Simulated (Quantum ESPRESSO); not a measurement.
# Angle-resolved view of monolayer ZrBrN, part 6 of 7

Wanted: the bands by layer, the work function or ionisation potential, and valence spectra of monolayer ZrBrN.

Quantum ESPRESSO 7.5; DFT, PBEsol, plane waves, ultrasoft GBRV pseudopotentials, scalar-relativistic.

So far. Step 2 (The crystal that the slab is cut from): At this level the gap is 1.60 eV on the k-mesh of the self-consistent run, which can miss the band edges.

## (7) Bands by layer (continued)

A(k,E), middle over k along the path and E. Zero: valence-band maximum.

Ten even steps from '_' (0.0 eV⁻¹) to '@' (3.6 eV⁻¹), each cell a mean:
```
::..____::------..________________::--::::--++++==--::::..::
--====--::::....----__________::--::..----==----==----==----
::----------::..__..--::::::==--..::::--::::::..::--==----::
______..--====++==--::======::--::::::==++++====++--________
..::--::..::::------==------==++====++--::--====::..----::..
..____::--______....::======::..________________..::..__....
..----..____________________________________________::----..
..________________________________________________________..
____________________________________________________________
__________________..::::::::::..____________________________
------::....::....____......__....::::....________..--------
____..::::______..__..______..____......--++##%%##++--::..__
==--====++++==::....__________......::::----::..::::::::--==
**++--::::::::::..................::--==::..______..--==++**
..::..__......--==::__________::====::......--====--::::::..
..::--==--------::++**######**++::::==++++**++====++++--::..
--==========++****%%%%@@@@@@%%%%####==--::::......::::------
::::..::::----::::--::______::--::----::..____________::::::
________________________________________::::::::::::..______
____________________________________________________________
____________________________________________________________
____________________________________________________________
```
Columns: k along the path (Å⁻¹) from 0 to 2.75; rows upwards: E (eV) from -7.11 to 5.67.

Peaks of A(k,E) at the labelled points: for each region the eleven nearest the zero at most, each over 6 % of that point's highest, and the highest may be left out; weight and spread sum the levels within three half widths or 0.3 eV, so near peaks share levels. Peaks of the spectral function, the first 40 of 99 rows:

| point | weight on | E (eV) | A (1/eV) | weight near the peak | rms spread of levels (eV) |
| --- | --- | --- | --- | --- | --- |
| K | total | -4.27 | 12.7 | 2 | 0 |
| K | total | -3.75 | 6.456 | 1 | 0 |
| K | total | -3.29 | 12.74 | 2 | 0 |
| K | total | -2.79 | 11.46 | 2 | 0.018 |
| K | total | -2.29 | 12.94 | 2 | 0 |
| K | total | -1.53 | 12.65 | 2 | 0 |
| K | total | -0.37 | 6.415 | 1 | 0 |
| K | total | 1.65 | 6.334 | 1 | 0 |
| K | total | 2.77 | 6.383 | 1 | 0 |
| K | total | 4.51 | 12.53 | 2 | 0 |
| K | total | 5.05 | 7.003 | 2 | 0.074 |
| K | top | -4.27 | 3.991 | 0.63 | 0 |
| K | top | -3.73 | 0.395 | 0.044 | 0 |
| K | top | -3.29 | 5.731 | 0.907 | 0 |
| K | top | -2.79 | 5.03 | 0.886 | 0.018 |
| K | top | -2.29 | 2.003 | 0.302 | 0 |
| K | top | -1.53 | 3.008 | 0.476 | 0 |
| K | top | 1.65 | 0.73 | 0.115 | 0 |
| K | top | 2.77 | 0.991 | 0.155 | 0 |
| K | top | 4.51 | 3.512 | 0.561 | 0 |
| K | top | 5.05 | 1.857 | 0.559 | 0.074 |
| K | top | 5.21 | 2.055 | 0.559 | 0.074 |
| K | middle | -4.27 | 4.716 | 0.739 | 0 |
| K | middle | -3.75 | 5.671 | 0.911 | 0 |
| K | middle | -3.29 | 1.284 | 0.185 | 0 |
| K | middle | -2.79 | 1.404 | 0.227 | 0.018 |
| K | middle | -2.29 | 8.928 | 1.397 | 0 |
| K | middle | -1.53 | 6.63 | 1.048 | 0 |
| K | middle | -0.37 | 5.819 | 0.911 | 0 |
| K | middle | 1.65 | 4.875 | 0.771 | 0 |
| K | middle | 2.77 | 4.402 | 0.69 | 0 |
| K | middle | 4.51 | 5.509 | 0.878 | 0 |
| K | middle | 5.05 | 3.287 | 0.881 | 0.073 |
| Γ | total | -4.05 | 15.12 | 3 | 0.03 |
| Γ | total | -3.49 | 13.74 | 3 | 0.053 |
| Γ | total | -3.39 | 8.674 | 3 | 0.053 |
| Γ | total | -2.31 | 6.268 | 1 | 0 |
| Γ | total | -0.63 | 14.33 | 4 | 0.063 |
| Γ | total | -0.51 | 14.44 | 4 | 0.063 |
| Γ | total | -0.03 | 6.593 | 1 | 0 |

States with weight above 0.08 nearest the zero at K of the zone, within the window kept, -5.2 to 5.7 eV (levels that the program groups as degenerate share a row):

```
E (eV)  weight, total  weight, top  weight, middle
 -4.28           2.00         0.63            0.74
 -3.74           1.00         0.04            0.91
 -3.28           2.00         0.91            0.18
 -2.80           1.00         0.44            0.11
 -2.77           1.00         0.44            0.11
 -2.29           2.00         0.30            1.40
 -1.54           2.00         0.48            1.05
 -0.37           1.00         0.04            0.91
  1.64           1.00         0.12            0.77
  2.77           1.00         0.15            0.69
```

States with weight above 0.08 nearest the zero at Γ of the zone, within the window kept, -5.2 to 5.7 eV (levels that the program groups as degenerate share a row):

```
E (eV)  weight, total  weight, top  weight, middle
 -4.00           1.00         0.22            0.57
 -3.50           2.00         0.16            1.68
 -3.39           1.00         0.40            0.20
 -2.32           1.00         0.36            0.27
 -0.64           2.00         0.92            0.17
 -0.51           2.00         0.93            0.14
 -0.03           1.00         0.18            0.63
  2.68           2.00         0.42            1.16
  3.32           1.00         0.16            0.69
  3.79           2.00         0.52            0.96
```

States with weight above 0.08 nearest the zero at M of the zone, within the window kept, -5.2 to 5.7 eV (levels that the program groups as degenerate share a row):

```csv
E (eV),"weight, total","weight, top","weight, middle"
-3.34,1.00,0.31,0.37
-3.12,1.00,0.08,0.83
-2.90,1.00,0.18,0.63
-2.61,1.00,0.43,0.14
-1.72,1.00,0.48,0.04
-1.60,1.00,0.45,0.10
-1.24,1.00,0.20,0.59
-0.99,1.00,0.04,0.92
-0.87,1.00,0.17,0.67
3.17,1.00,0.10,0.80
```

## (8) Constant-energy maps: self-consistent run

Analysers record intensity over the zone at fixed energy, so the same weights are taken on a square grid of wave vectors.

scf.in

```
&control
  calculation = 'scf'
  prefix = 'pes'
  outdir = './tmp'
  pseudo_dir = './pp'
  tprnfor = .true.
/
&system
  ibrav = 0
  nat = 6
  ntyp = 3
  ecutwfc = 40.0
  ecutrho = 200.0
  occupations = 'smearing'
  nbnd = 32
  smearing = 'fd'
  degauss = 0.00147
/
&electrons
  conv_thr = 3.6e-08
  mixing_beta = 0.3
  electron_maxstep = 120
  mixing_mode = 'local-TF'
/
ATOMIC_SPECIES
Br 79.9040 br_pbesol_v1.4.uspp.F.UPF
Zr 91.2240 zr_pbesol_v1.uspp.F.UPF
N 14.0070 n_pbesol_v1.2.uspp.F.UPF
CELL_PARAMETERS angstrom
 3.599180460 -0.000000000 0.000000000
 -1.799590230 3.116981710 0.000000000
 0.000000000 0.000000000 21.555178570
ATOMIC_POSITIONS crystal
Br 0.000000000 0.000000000 0.650807710
Zr 0.333333330 0.666666670 0.559987440
N 0.666666670 0.333333330 0.539932020
N 0.333333330 0.666666670 0.460067980
Zr 0.666666670 0.333333330 0.440012560
Br 0.000000000 0.000000000 0.349192290
K_POINTS automatic
12 12 1 0 0 0
```

The run is started by

```bash
$ OMP_NUM_THREADS=1 mpirun -n 4 pw.x -nk 4 -in scf.in > scf.out
```

What it wrote:

```text
[banner, memory and clock lines left out]
Program PWSCF v.7.5 starts

          URL

     Message from routine setup:
     using ibrav=0 with symmetry is DISCOURAGED, use correct ibrav instead

     G-vector sticks info

     bravais-lattice index     =            0
     lattice parameter (alat)  =       6.8015  a.u.
     unit-cell volume          =    1631.8720 (a.u.)^3
     number of atoms/cell      =            6
     number of atomic types    =            3
     number of electrons       =        48.00
     number of Kohn-Sham states=           32
     kinetic-energy cutoff     =      40.0000  Ry
     charge density cutoff     =     200.0000  Ry
     scf convergence threshold =      3.6E-08
     mixing beta               =       0.3000
     number of iterations used =            8  local-TF  mixing
     Exchange-correlation= SLA  PW   PSX  PSC
                           (   1   4  10   8   0   0   0)

     celldm(1)=   6.801465  celldm(2)=   0.000000  celldm(3)=   0.000000
     celldm(4)=   0.000000  celldm(5)=   0.000000  celldm(6)=   0.000000

     crystal axes: (cart. coord. in units of alat)
               a(1) = (   1.000000  -0.000000   0.000000 )
               a(2) = (  -0.500000   0.866025   0.000000 )
               a(3) = (   0.000000   0.000000   5.988913 )

     reciprocal axes: (cart. coord. in units 2 pi/alat)
               b(1) = (  1.000000  0.577350 -0.000000 )
               b(2) = (  0.000000  1.154701 -0.000000 )
               b(3) = ( -0.000000 -0.000000  0.166975 )

     PseudoPot. # 1 for Br read from file:
     ./pp/br_pbesol_v1.4.uspp.F.UPF
     Pseudo is Ultrasoft + core correction, Zval =  7.0
     Generated by new atomic code, or converted to UPF format
     Using radial grid of  879 points,  6 beta functions with:
                l(1) =   0
                l(2) =   0
                l(3) =   1
                l(4) =   1
                l(5) =   2
                l(6) =   2
     Q(r) pseudized with  8 coefficients,  rinner =    1.200   1.200   1.200
                                                       1.200   1.200

     PseudoPot. # 2 for Zr read from file:
     ./pp/zr_pbesol_v1.uspp.F.UPF
     Pseudo is Ultrasoft + core correction, Zval = 12.0
     Generated by new atomic code, or converted to UPF format
     Using radial grid of  887 points,  6 beta functions with:
                l(1) =   0
                l(2) =   0
                l(3) =   1
                l(4) =   1
                l(5) =   2
                l(6) =   2
     Q(r) pseudized with  6 coefficients,  rinner =    1.200   1.200   1.200
                                                       1.200   1.200

     PseudoPot. # 3 for N  read from file:
     ./pp/n_pbesol_v1.2.uspp.F.UPF
     Pseudo is Ultrasoft + core correction, Zval =  5.0
     Generated by new atomic code, or converted to UPF format
     Using radial grid of  729 points,  4 beta functions with:
                l(1) =   0
                l(2) =   0
                l(3) =   1
                l(4) =   1
     Q(r) pseudized with  8 coefficients,  rinner =    0.900   0.900   0.900

     atomic species   valence    mass     pseudopotential
     Br                7.00    79.90400     Br( 1.00)
     Zr               12.00    91.22400     Zr( 1.00)
     N                 5.00    14.00700     N ( 1.00)

     12 Sym. Ops., with inversion, found

   Cartesian axes

     site n.     atom                  positions (alat units)
         1        Br     tau(   1) = (   0.0000000   0.0000000   3.8976307  )
         2        Zr     tau(   2) = (  -0.0000000   0.5773503   3.3537160  )
         3        N      tau(   3) = (   0.5000000   0.2886751   3.2336059  )
         4        N      tau(   4) = (  -0.0000000   0.5773503   2.7553071  )
         5        Zr     tau(   5) = (   0.5000000   0.2886751   2.6351969  )
         6        Br     tau(   6) = (   0.0000000   0.0000000   2.0912822  )

     number of k points=    19  Fermi-Dirac smearing, width (Ry)=  0.0015
                       cart. coord. in units 2pi/alat
        k(    1) = (   0.0000000   0.0000000   0.0000000), wk =   0.0138889
        k(    2) = (   0.0000000   0.0962250   0.0000000), wk =   0.0833333
        k(    3) = (   0.0000000   0.1924501   0.0000000), wk =   0.0833333
        k(    4) = (   0.0000000   0.2886751   0.0000000), wk =   0.0833333
        k(    5) = (   0.0000000   0.3849002   0.0000000), wk =   0.0833333
        k(    6) = (   0.0000000   0.4811252   0.0000000), wk =   0.0833333
        k(    7) = (   0.0000000  -0.5773503   0.0000000), wk =   0.0416667
        k(    8) = (   0.0833333   0.1443376   0.0000000), wk =   0.0833333
        k(    9) = (   0.0833333   0.2405626   0.0000000), wk =   0.1666667
        k(   10) = (   0.0833333   0.3367877   0.0000000), wk =   0.1666667
        k(   11) = (   0.0833333   0.4330127   0.0000000), wk =   0.1666667
        k(   12) = (   0.0833333   0.5292377   0.0000000), wk =   0.1666667
        k(   13) = (   0.1666667   0.2886751   0.0000000), wk =   0.0833333
        k(   14) = (   0.1666667   0.3849002   0.0000000), wk =   0.1666667
        k(   15) = (   0.1666667   0.4811252   0.0000000), wk =   0.1666667
        k(   16) = (   0.1666667   0.5773503   0.0000000), wk =   0.0833333
        k(   17) = (   0.2500000   0.4330127   0.0000000), wk =   0.0833333
        k(   18) = (   0.2500000   0.5292377   0.0000000), wk =   0.1666667
        k(   19) = (   0.3333333   0.5773503   0.0000000), wk =   0.0277778

     Dense  grid:    78147 G-vectors     FFT dimensions: (  32,  32, 192)

     Smooth grid:    55887 G-vectors     FFT dimensions: (  27,  27, 180)

     Initial potential from superposition of free atoms

     starting charge      47.9960, renormalised to      48.0000

     negative rho (up, down):  1.240E-01 0.000E+00
     Starting wfcs are   42 randomized atomic wfcs

     per-process dynamical memory:    81.0 Mb

     Self-consistent Calculation

     iteration #  1     ecut=    40.00 Ry     beta= 0.30
     Davidson diagonalization with overlap
     ethr =  1.00E-02,  avg # of iterations =  2.0

     negative rho (up, down):  1.237E-01 0.000E+00

     total energy              =    -320.34239529 Ry
     estimated scf accuracy    <       2.18963228 Ry

     iteration #  2     ecut=    40.00 Ry     beta= 0.30
     Davidson diagonalization with overlap
     ethr =  4.56E-03,  avg # of iterations =  1.1

     negative rho (up, down):  1.251E-01 0.000E+00

     total energy              =    -320.08280014 Ry
     estimated scf accuracy    <       1.03163364 Ry

     iteration #  3     ecut=    40.00 Ry     beta= 0.30
[...]
iteration #  9     ecut=    40.00 Ry     beta= 0.30
     Davidson diagonalization with overlap
     ethr =  5.19E-06,  avg # of iterations =  8.8

     negative rho (up, down):  1.286E-01 0.000E+00

     total energy              =    -320.24084167 Ry
     estimated scf accuracy    <       0.00242229 Ry

     iteration # 10     ecut=    40.00 Ry     beta= 0.30
     Davidson diagonalization with overlap
     ethr =  5.05E-06,  avg # of iterations =  3.9

     negative rho (up, down):  1.315E-01 0.000E+00

     total energy              =    -320.24106175 Ry
     estimated scf accuracy    <       0.00185151 Ry

     iteration # 11     ecut=    40.00 Ry     beta= 0.30
     Davidson diagonalization with overlap
     ethr =  3.86E-06,  avg # of iterations =  4.3

     negative rho (up, down):  1.330E-01 0.000E+00

     total energy              =    -320.24094623 Ry
     estimated scf accuracy    <       0.00075600 Ry

     iteration # 12     ecut=    40.00 Ry     beta= 0.30
     Davidson diagonalization with overlap
     ethr =  1.57E-06,  avg # of iterations =  5.6

     negative rho (up, down):  1.304E-01 0.000E+00

     total energy              =    -320.24104140 Ry
     estimated scf accuracy    <       0.00007419 Ry

     iteration # 13     ecut=    40.00 Ry     beta= 0.30
     Davidson diagonalization with overlap
     ethr =  1.55E-07,  avg # of iterations =  5.9

     negative rho (up, down):  1.301E-01 0.000E+00

     total energy              =    -320.24103424 Ry
     estimated scf accuracy    <       0.00022632 Ry

     iteration # 14     ecut=    40.00 Ry     beta= 0.30
     Davidson diagonalization with overlap
     ethr =  1.55E-07,  avg # of iterations =  5.5

     negative rho (up, down):  1.300E-01 0.000E+00

     total energy              =    -320.24108907 Ry
     estimated scf accuracy    <       0.00001462 Ry

     iteration # 15     ecut=    40.00 Ry     beta= 0.30
     Davidson diagonalization with overlap
     ethr =  3.05E-08,  avg # of iterations =  2.5

     negative rho (up, down):  1.301E-01 0.000E+00

     total energy              =    -320.24109211 Ry
     estimated scf accuracy    <       0.00000178 Ry

     iteration # 16     ecut=    40.00 Ry     beta= 0.30
     Davidson diagonalization with overlap
     ethr =  3.71E-09,  avg # of iterations =  5.5

     negative rho (up, down):  1.301E-01 0.000E+00

     total energy              =    -320.24109282 Ry
     estimated scf accuracy    <       0.00000041 Ry

     iteration # 17     ecut=    40.00 Ry     beta= 0.30
     Davidson diagonalization with overlap
     ethr =  8.62E-10,  avg # of iterations =  2.3

     negative rho (up, down):  1.301E-01 0.000E+00

     total energy              =    -320.24109290 Ry
     estimated scf accuracy    <       0.00000005 Ry

     iteration # 18     ecut=    40.00 Ry     beta= 0.30
     Davidson diagonalization with overlap
     ethr =  9.87E-11,  avg # of iterations =  5.2

     negative rho (up, down):  1.301E-01 0.000E+00

     total energy              =    -320.24109289 Ry
     estimated scf accuracy    <       0.00000026 Ry

     iteration # 19     ecut=    40.00 Ry     beta= 0.30
     Davidson diagonalization with overlap
     ethr =  9.87E-11,  avg # of iterations =  4.9

     negative rho (up, down):  1.301E-01 0.000E+00

     End of self-consistent calculation

          k = 0.0000 0.0000 0.0000 (  6947 PWs)   bands (ev):

   -47.5693 -47.5082 -26.0056 -25.5878 -25.5878 -25.5074 -25.4953 -25.4953
   -14.3231 -14.1380 -12.6146 -12.2611  -3.5757  -3.5757  -3.5111  -3.0102
    -3.0102  -2.8963  -1.8298  -0.1504  -0.1504  -0.0238  -0.0238   0.4558
     3.1707   3.1707   3.8114   4.2818   4.2818   4.6427   5.6803   6.1558

          k = 0.0000 0.0962 0.0000 (  6922 PWs)   bands (ev):

   -47.5664 -47.5071 -26.0010 -25.6332 -25.5957 -25.5205 -25.4997 -25.4947
   -14.2642 -14.0962 -12.5842 -12.2260  -3.7502  -3.5196  -3.5150  -3.1193
    -2.8931  -2.6595  -1.6965  -0.5589  -0.3888  -0.2718  -0.0817   0.4904
     3.2380   3.2947   3.8009   4.3426   4.6049   4.8395   5.9206   6.2690

          k = 0.0000 0.1925 0.0000 (  6928 PWs)   bands (ev):

   -47.5583 -47.5044 -25.9923 -25.7318 -25.6170 -25.5822 -25.5120 -25.4863
   -14.1068 -13.9836 -12.4977 -12.1318  -3.9657  -3.5606  -3.3436  -3.2469
    -2.5609  -2.3548  -1.4845  -1.3451  -1.0403  -0.5382  -0.2556   0.3235
     3.3873   3.4878   4.0104   4.4926   5.2217   5.3331   6.3288   6.5889

          k = 0.0000 0.2887 0.0000 (  6974 PWs)   bands (ev):

   -47.5467 -47.5011 -25.9959 -25.8508 -25.6453 -25.6439 -25.5293 -25.4918
   -13.9021 -13.8322 -12.3672 -12.0080  -4.1049  -3.5512  -3.2737  -3.1012
    -2.5822  -2.0698  -2.0104  -1.4510  -1.2503  -0.8252  -0.4734   0.0364
     3.5467   3.7310   4.3031   4.6650   5.5476   5.9985   6.2862   6.7307

          k = 0.0000 0.3849 0.0000 (  6980 PWs)   bands (ev):

[...]
k = 0.0000 0.4811 0.0000 (  7008 PWs)   bands (ev):

[...]
k = 0.0000-0.5774 0.0000 (  7002 PWs)   bands (ev):

[...]
k = 0.0833 0.1443 0.0000 (  6943 PWs)   bands (ev):

[...]
k = 0.0833 0.2406 0.0000 (  6958 PWs)   bands (ev):

[...]
k = 0.0833 0.3368 0.0000 (  6976 PWs)   bands (ev):

[...]
k = 0.0833 0.4330 0.0000 (  6970 PWs)   bands (ev):

[...]
k = 0.0833 0.5292 0.0000 (  6991 PWs)   bands (ev):

[...]
k = 0.1667 0.2887 0.0000 (  6943 PWs)   bands (ev):

[...]
k = 0.1667 0.3849 0.0000 (  6968 PWs)   bands (ev):

[...]
k = 0.1667 0.4811 0.0000 (  6972 PWs)   bands (ev):

[...]
k = 0.1667 0.5774 0.0000 (  6993 PWs)   bands (ev):

[...]
k = 0.2500 0.4330 0.0000 (  6987 PWs)   bands (ev):

[...]
k = 0.2500 0.5292 0.0000 (  6978 PWs)   bands (ev):

   -47.5115 -47.5010 -26.0375 -26.0235 -25.8275 -25.6765 -25.5921 -25.5467
   -13.4741 -13.4724 -11.8893 -11.7739  -4.0583  -3.5719  -3.2548  -2.9161
    -2.5636  -2.4825  -2.3702  -1.7904  -1.4745  -1.1633  -0.8114   0.0220
     2.3207   3.4259   4.8815   5.0240   5.3972   5.5936   6.2935   6.5258

          k = 0.3333 0.5774 0.0000 (  7017 PWs)   bands (ev):

   -47.5053 -47.5053 -26.0225 -26.0225 -25.8577 -25.6957 -25.5687 -25.5687
   -13.4529 -13.4495 -11.8065 -11.8065  -3.7869  -3.7869  -3.2521  -2.7938
    -2.7938  -2.3137  -2.2770  -1.8045  -1.8045  -1.0479  -1.0479   0.1165
     2.1335   3.2558   4.9909   4.9909   5.5458   5.6933   6.3912   6.3913

     the Fermi energy is     1.0790 ev

!    total energy              =    -320.24109293 Ry
     estimated scf accuracy    <          8.7E-09 Ry
     smearing contrib. (-TS)   =      -0.00000000 Ry
     internal energy E=F+TS    =    -320.24109293 Ry

     The total energy is F=E-TS. E is the sum of the following terms:
     one-electron contribution =   -2230.25710564 Ry
     hartree contribution      =    1121.92150196 Ry
     xc contribution           =     -85.65025009 Ry
     ewald contribution        =     873.74476084 Ry

     convergence has been achieved in  19 iterations

     negative rho (up, down):  1.301E-01 0.000E+00

     Forces acting on atoms (cartesian axes, Ry/au):

     atom    1 type  1   force =     0.00000000    0.00000000    0.00361371
     atom    2 type  2   force =    -0.00000000   -0.00000000    0.00239622
     atom    3 type  3   force =    -0.00000000   -0.00000000    0.00022255
     atom    4 type  3   force =    -0.00000000   -0.00000000   -0.00022255
     atom    5 type  2   force =     0.00000000   -0.00000000   -0.00239622
     atom    6 type  1   force =    -0.00000000   -0.00000000   -0.00361371

     Total force =     0.006140     Total SCF correction =     0.000067

     XML data file, charge density, pseudopotentials, collected wavefunctions

                                        0.00s GPU  (     569 calls)
```

The job ended after 23 s (4 MPI ranks of AMD EPYC 9R45, shared host).

(Part 6 of 7 ends here.)

[Logs are printed without paths, hosts, clocks, repeated set-up lines and the standing remarks that a program may print on its own settings, such as how far it seeks lower states.]

[Hosts, paths, dates, database ids (printed as entryN), source tags and the programs' standing remarks are cut or masked in the printed files.]

[Maps of the electrostatic potential energy from the unnamed code leave out the sawtooth potential of an applied field or a dipole correction, so their vacuum need not be flat; work functions include it.]
